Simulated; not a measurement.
# AlN (P6_3mc): Ba_Al, q = +1, part 2 of 2

Wanted: the geometry of Ba_Al at charge +1 in AlN (P6_3mc), and the states that it brings. We take a cell of 72 host atoms with 1 Al taken out and 1 Ba put in.

Plane-wave PAW DFT, r2SCAN; relaxation and single points of a defect supercell at fixed charge in a uniform background.

So far: The starting structure; Geometry, r2SCAN.

### Step 2. Geometry, r2SCAN (continued)

Level of this step: plane-wave PAW DFT, r2SCAN; relaxation of all atoms of a defect supercell at fixed charge in a uniform background; PAW set soft_1.

The steps of the relaxation:

```tsv
step	energy less that of the first step (eV)	largest force component (eV/Å)
1	0.0000	11.1820
2	-6.7205	5.2239
3	-9.6380	1.9979
4	-10.0422	0.9769
5	-10.1878	0.7896
6	-10.1700	0.5955
7	-10.2288	0.1057
8	-10.2318	0.0819
9	-10.2272	0.1438
10	-10.2332	0.0149
```

Relaxation steps 6, 9 were tried and not accepted.

The atoms that moved most (Å, from the sites as typed, ahead of the random displacement, the mean shift of all atoms taken out):

```tsv
atom	dx	dy	dz	length
N40	0.012	-0.008	0.586	0.586
N43	-0.003	0.451	-0.211	0.498
N11	-0.391	-0.223	-0.210	0.496
N35	0.268	-0.154	-0.146	0.342
Al41	0.003	0.058	-0.190	0.199
Al9	-0.049	-0.032	-0.189	0.197
Al45	0.010	0.047	0.167	0.174
Al13	-0.036	-0.033	0.167	0.174
```

The largest force component ends at 0.0149 eV/Å, within the tolerance of 0.02 eV/Å. The energy fell by 10.23 eV, counted from the randomly displaced start.

Neighbours of Ba34 at the end:

```tsv
atom	distance (Å)
N43	2.352
N11	2.355
N35	2.366
N40	2.416
Al42	3.104
Al10	3.105
N36	3.131
Al45	3.138
Al13	3.141
Al66	3.192
Al2	3.197
```

### Step 3. Single point on the relaxed structure

Defect states can disperse in a cell of this size, so the energy is taken again at a 2×2×2 shifted mesh, on the relaxed structure. This run also reports how far each state near the gap is spread, and the spin density at the nuclei.

The sampling is now a 2×2×2 shifted mesh.

qp1_M2.point/input.yaml

```yaml
crystal:
  checkpoint: "../qp1_M2.relax.run"
  host: checkpoint
total_charge: 1
basis:
  ecutwfc: 500
  xc_grid: 2
hamiltonian:
  xc: r2scan
  pseudopotentials: { kind: paw, paw: { folder: soft_1 } }
kpoints:
  mp_grid: { grid: [2, 2, 2], shift: [0.5, 0.5, 0.5] }
magnetization:
  spin_polarized: true
  initial_magnetization: 2
  spin_locking: { lock_magnetization: hard }
scf:
  occupations: { method: fermi_dirac, width: 0.01 }
  max_iter: 100
output:
  forces: true
  eigenvalues: true
  charged_corrections:
    epsilon: [4.49, 4.49, 4.72]
    static_epsilon: [8.15, 8.15, 9.65]
    defect_position: [0.444444, 0.555556, 0.499602]
  eigenstates: { localisation: true }
  populations: true
  efg: {}
checkpoint:
  read: "../qp1_M2.relax.run"
  write: "../qp1_M2.point.run"
  compress: false
  write_wavefunctions: false
  write_every: 100000
```

Started as:

```console
$ dft run input.yaml --threads 4 --pin off --max-ram 7536MiB --backend cpu --events-out ev --progress --plain --runs-dir out
```

Numbers of over 12 decimals in the logs are rounded to 6 here.

What it wrote:

```text
[...]
crystal.checkpoint: the structure is that of <dir>, a `relax` run, at its step 10: its result, under r2scan at a charge of 1 e; 72 atoms read, 0 with a starting moment; crystal.structure_sha256 for this input is
Ba: output.efg is read without spin–orbit coupling, which moves field gradients at and beside such atoms by some per cent and up to a factor of two; PAW files take it under magnetization.noncollinear and magnetization.spin_orbit
[...]
Crystal: 72 atoms, lattice volume = 748.907 Å³
Basis set: ecut = 500 eV, 18913 PW (Γ), exchange–correlation on 144×144×150 points (8 copies of the dense FFT grid, shifted against one another)
Bands: 220, of which v1, the nominal top of the filled ones, is band 147 counted from 1 (146 counted from 0)
Symmetry: 1 space group operations
[...]
k-points: 4 of 8 (time reversal used)
[...]
Stability of the state it starts from, as read at its close in the collinear treatment: not read, because the mixer in use, unlike msr1, does not test its closes by its own steps (another_mixer); its run was given moments
Starting moments: Σ|m| = 2 μB on 72 of 72 sites; this step starts from the density that it was given
[...]
SCF iter  12: F=-38849.836276 eV  HF=-38849.836276 eV  |F-HF|=8.26e-9  |Δ(HF+E_count)|=   3.04e-9  Δρ=9.13e-7 (↑6.53e-7 ↓9.13e-7)  dr2=1.09e-8  dr2_τ=1.52e-10  dr2_m=1.02e-9  M=2.000 μB ∫|m|=2.212 μB  ethr=2.93e-11  ⟨swp⟩=3.1  Hψ=4279  notcnv=0
SCF 1 converged in 12 iterations: F = -38849.836276 eV  dr2 = 1.09e-8
[...]
this state was not tested for a lower state beside it, because the mixer in use, unlike msr1, does not test its closes by its own steps (another_mixer; see scf.mixing.algorithm and scf.lower_state_search)
SCF converged after 12 iterations
Magnetization: 2.0000 μB (148.0000 up, 146.0000 down)
Absolute magnetization: 2.2150 μB (∫|ρ↑−ρ↓|, with the PAW one-centre terms)
[...]
Per-site moments (μB) at R_I (Å): [(3.9917959283619164e-5, 0.771064), (-0.000297221, 0.762259), (0.00306908, 0.771349), [... 69 left out ...]
Free energy (F): -38849.836276 eV
[...]
Internal energy: -38849.836276 eV  (E = F + TS)
E sigma→0 (E₀):  -38849.836276 eV
Fermi energy:    8.045782 (↑ 10.255098, ↓ 8.045740) eV
[...]
--- Forces (eV/Å), atoms counted from 1 ---
  atom   1  Al    -0.00141515    -0.02538364    -0.01998110
  atom   2  Al    -0.13158390     0.05349081    -0.08190190
  [... 8 atoms left out ...]
  atom  11  N      0.09279674    -0.05440721     0.08798634
  [... 14 atoms left out ...]
  atom  26  Al    -0.06412705    -0.05791593     0.00506984
  [... 6 atoms left out ...]
  atom  33  Al     0.01663217    -0.01073567    -0.10496633
  atom  34  Ba    -0.14588404     0.06188523    -0.12277422
  atom  35  N      0.10169166    -0.05879821     0.00041912
  atom  36  N     -0.02951528     0.01624867     0.01755560
  [... 3 atoms left out ...]
  atom  40  N     -0.04603808     0.03200162     0.10107641
  [... 2 atoms left out ...]
  atom  43  N      0.09259372    -0.03428894     0.08375795
  [... 14 atoms left out ...]
  atom  58  Al     0.02244842     0.08477195     0.00820861
  [... 14 atoms left out ...]
  max |Σ_I F_I| component: 1.62e-2 eV/Å
--- PAW observables at the nuclei: V_zz in 10²¹ V/m², potentials from the cell's mean, atoms counted from 1 ---
  [... 2 lines on atoms farther from the defect left out ...]
  atom   2  Al V_zz =    -1.555823   η = 0.8216   by run symmetry: allowed
            electrostatic potential = -1231.399027 V   contact ρ = 10108.404140 e/Å³   contact ρ_s (e/Å³): all electrons -0.099450, valence -0.097045
  [... 16 lines on atoms farther from the defect left out ...]
  atom  11  N  V_zz =    +6.923331   η = 0.0424   by run symmetry: allowed
[...]
atom  26  Al V_zz =    -1.169991   η = 0.8266   by run symmetry: allowed
[...]
atom  33  Al V_zz =    +0.959119   η = 0.4263   by run symmetry: allowed
[...]
atom  34  Ba V_zz =   -16.739511   η = 0.8104   by run symmetry: allowed
[...]
atom  35  N  V_zz =    +0.508625   η = 0.6934   by run symmetry: allowed
[...]
atom  36  N  V_zz =    +0.401303   η = 0.7689   by run symmetry: allowed
[...]
atom  40  N  V_zz =    -2.206234   η = 0.1271   by run symmetry: allowed
[...]
atom  43  N  V_zz =    +6.919411   η = 0.0434   by run symmetry: allowed
[...]
atom  58  Al V_zz =    -1.167410   η = 0.8316   by run symmetry: allowed
[...]
F Makov-Payne    = n/a  (the rows are of the electrons' constant alone; dft place-levels tells what screens the charge)
[...]
--- Band table (eV; the first three rows and the last of 8) ---
[...]
[... further k-points left out ...]
--- Löwdin populations: 72 sites ---
  site symbol       q [e]    m [muB]
     0     Al      1.8477    -0.0001
     1     Al      1.9116    -0.0173
  [... 8 atoms left out ...]
    10      N      5.9088     0.6751
  [... 14 atoms left out ...]
    25     Al      1.9030    -0.0071
  [... 6 atoms left out ...]
    32     Al      1.8869    -0.0051
    33     Ba      7.7846     0.0928
    34      N      6.1238     0.2149
    35      N      6.0450     0.0181
  [... 3 atoms left out ...]
    39      N      6.1509     0.0632
  [... 2 atoms left out ...]
    42      N      5.9091     0.6757
  [... 14 atoms left out ...]
    57     Al      1.9032    -0.0071
  [... 14 atoms left out ...]
  spilling = 0.009155 (of n_electrons = 294.000000)
```

Run time: 3.7 min. Hardware: 4 threads of Arm Neoverse V1, shared host; peak memory 4.7 GiB; 14 min of CPU time.

In the SCF lines HF is the Harris–Foulkes energy and dr2 the Hartree energy of the density residual, in eV; the loop may stop once dr2 is under the threshold and the program's other checks hold. Hψ counts applications of the Hamiltonian.

Under r2SCAN at a 2×2×2 shifted mesh the largest force component on this structure is 0.15 eV/Å, so it isn't at rest in these settings.

From eigenstates.tsv, first k-point; energies on the run's zero. The participation number counts the atoms that a state is spread over, of 72; bands count from 0.

```tsv
spin	band	energy (eV)	occupation	participation	largest share on	share
down	140	6.912	1.00	40.6	N31	0.05
down	141	6.939	1.00	40.1	N68	0.06
down	142	7.000	1.00	37.4	N39	0.07
down	143	7.052	1.00	40.8	N36	0.06
down	144	7.776	1.00	4.3	N35	0.46
down	145	7.849	1.00	4.4	N40	0.45
down	146	8.450	0.00	6.4	N11	0.26
down	147	8.620	0.00	5.3	N43	0.30
down	148	12.950	0.00	17.9	Ba34	0.19
down	149	13.089	0.00	23.9	Ba34	0.16
down	150	13.246	0.00	47.4	Al18	0.04
up	142	6.900	1.00	38.0	N31	0.06
up	143	6.930	1.00	38.0	N68	0.06
up	144	6.992	1.00	34.6	N39	0.07
up	145	7.040	1.00	42.9	N35	0.05
up	146	7.486	1.00	3.8	N35	0.49
up	147	7.804	1.00	4.3	N40	0.46
up	148	12.900	0.00	16.0	Ba34	0.21
up	149	13.023	0.00	21.5	Ba34	0.17
up	150	13.207	0.00	48.7	Ba34	0.04
up	151	13.243	0.00	22.8	Ba34	0.17
up	152	13.340	0.00	51.2	Ba34	0.06
```

Under r2SCAN at the first k-point of a 2×2×2 shifted mesh, the highest filled state is spin down, spread over 4 of 72 atoms, and the lowest empty one, 0.60 eV above it, is spin down, spread over 6 of 72 atoms.

Valence electrons by atom (Löwdin), nearest atoms first, with the excess over far atoms of the same element, which can also hold differences between inequivalent host sites (the log counts sites from 0):

```tsv
atom	distance from the centre (Å)	electrons	excess
Ba34	0.14	7.785	-
N35	2.23	6.124	0.058
N11	2.38	5.909	-0.157
N43	2.39	5.909	-0.157
N40	2.48	6.151	0.085
N36	3.06	6.045	-0.021
Al26	3.14	1.903	0.053
Al58	3.15	1.903	0.054
```

The largest moments in the atoms' spheres: N43 0.48, N11 0.47, N35 0.15, Ba34 0.10, N51 0.09, N59 0.07 μB.

Contact couplings A = (2/3) μ0 ge μB gN μN ρs / (2S h), for each element's most abundant magnetic isotope:

```tsv
atom	isotope	distance from the centre (Å)	contact spin density (e/Å³)	A (MHz)
Ba34	137Ba	0.14	5.32	197.2
N11	14N	2.38	0.656	15.7
N43	14N	2.39	0.656	15.7
Al10	27Al	3.20	-0.140	-12.1
Al42	27Al	3.21	-0.139	-12.0
Al2	27Al	3.18	-0.0994	-8.6
Al66	27Al	3.20	-0.0994	-8.6
Al9	27Al	3.26	-0.0938	-8.1
Al41	27Al	3.27	-0.0935	-8.1
N35	14N	2.23	0.175	4.2
```

From the caveats of place-levels on the r2SCAN run of this state at a 2×2×2 shifted mesh, each cut to its opening words:

- charge +1 (2 μB): it parts from the run at its places by a charge that spreads by about 1.6 Å along one vector (1.4 Å or more is wide), by its potential at epsilon [4.49, 4.49, [...]
- charge +1 (2 μB): its alignment with the host at atomic sites is doubtful: the mean over the far sites moves by -0.0943 eV from their farther parts to their nearer, more than [...]
- charge +1 (2 μB): its displacements don't fall off away from the defect: farther atoms stand 0.035 Å off the host's places
- charge +1 (2 μB): flagged: stability check not made

### Step 4. Results

```yaml
charge: +1
total_moment: 2.00 μB, locked in the input
energy_gained_in_the_first_finished_relaxation_of_this_state_as_set_up: 10.23 eV, from the randomly displaced start
largest_displacement_from_the_ideal_sites: 0.59 Å
neighbours_of_ba34: N 2.35, N 2.36, N 2.37, N 2.42, Al 3.10, Al 3.11, N 3.13, Al 3.14, Al 3.14 Å
correction_by_place_levels_image_charge_and_alignment_r2scan: 0.62 eV
move_of_ba34_off_its_site: 0.14 Å
highest_filled_state_at_the_first_k_point: spin down, spread over 4 of 72 atoms
lowest_empty_state_at_the_first_k_point: 0.60 eV above it, spin down, spread over 6 of 72 atoms
largest_moment_in_an_atom_s_sphere: 0.48 μB on N43; 1 other comes within a tenth of that
largest_contact_hyperfine_coupling: 197 MHz (137Ba, Ba34)
```

At charge +1 the cell relaxes by 10.23 eV from its start (a figure that depends in part on that start) in its first finished relaxation; after the last one (r2SCAN) atoms stand up to 0.59 Å from the ideal sites; at the first k-point the highest filled state is spread over 4 of 72 atoms and the lowest empty one lies 0.60 eV above it. place-levels (r2SCAN) holds charge +1 at 2 μB (lowest) and 0 μB (0.30 eV over the lowest), and puts (+1/0) at 0.69 eV above the valence top, with a gap of 4.88 eV. The energy fell by 10.233 eV from the randomly displaced start; against the sites as typed, N40 ends farthest off, by 0.59 Å, once the mean shift is taken out. Against a neutral run at the same places, place-levels reads the difference in charge as wide (1.61 Å where it is widest against the cell, wide from 1.40 Å); the carrier so read can be that of either run. What this leaves open: r2SCAN makes the gap too small and tends to spread out bound carriers; spin–orbit coupling, which can matter with heavy atoms, is left out; force components of up to 0.15 eV/Å remain in a run at the final settings.

[Logs are printed without paths, hosts, clocks, repeated set-up lines and the standing remarks that a program may print on its own settings, such as how far it seeks lower states.]

[Hosts, paths, dates, database ids (printed as entryN), source tags and the programs' standing remarks are cut or masked in the printed files.]

[A defect's name tells the site on which it was built; relaxed atoms can leave that site.]

[For some hosts the program warned that the k-mesh of the response run may be too coarse for force constants and the static dielectric constant; such warnings are not shown here.]
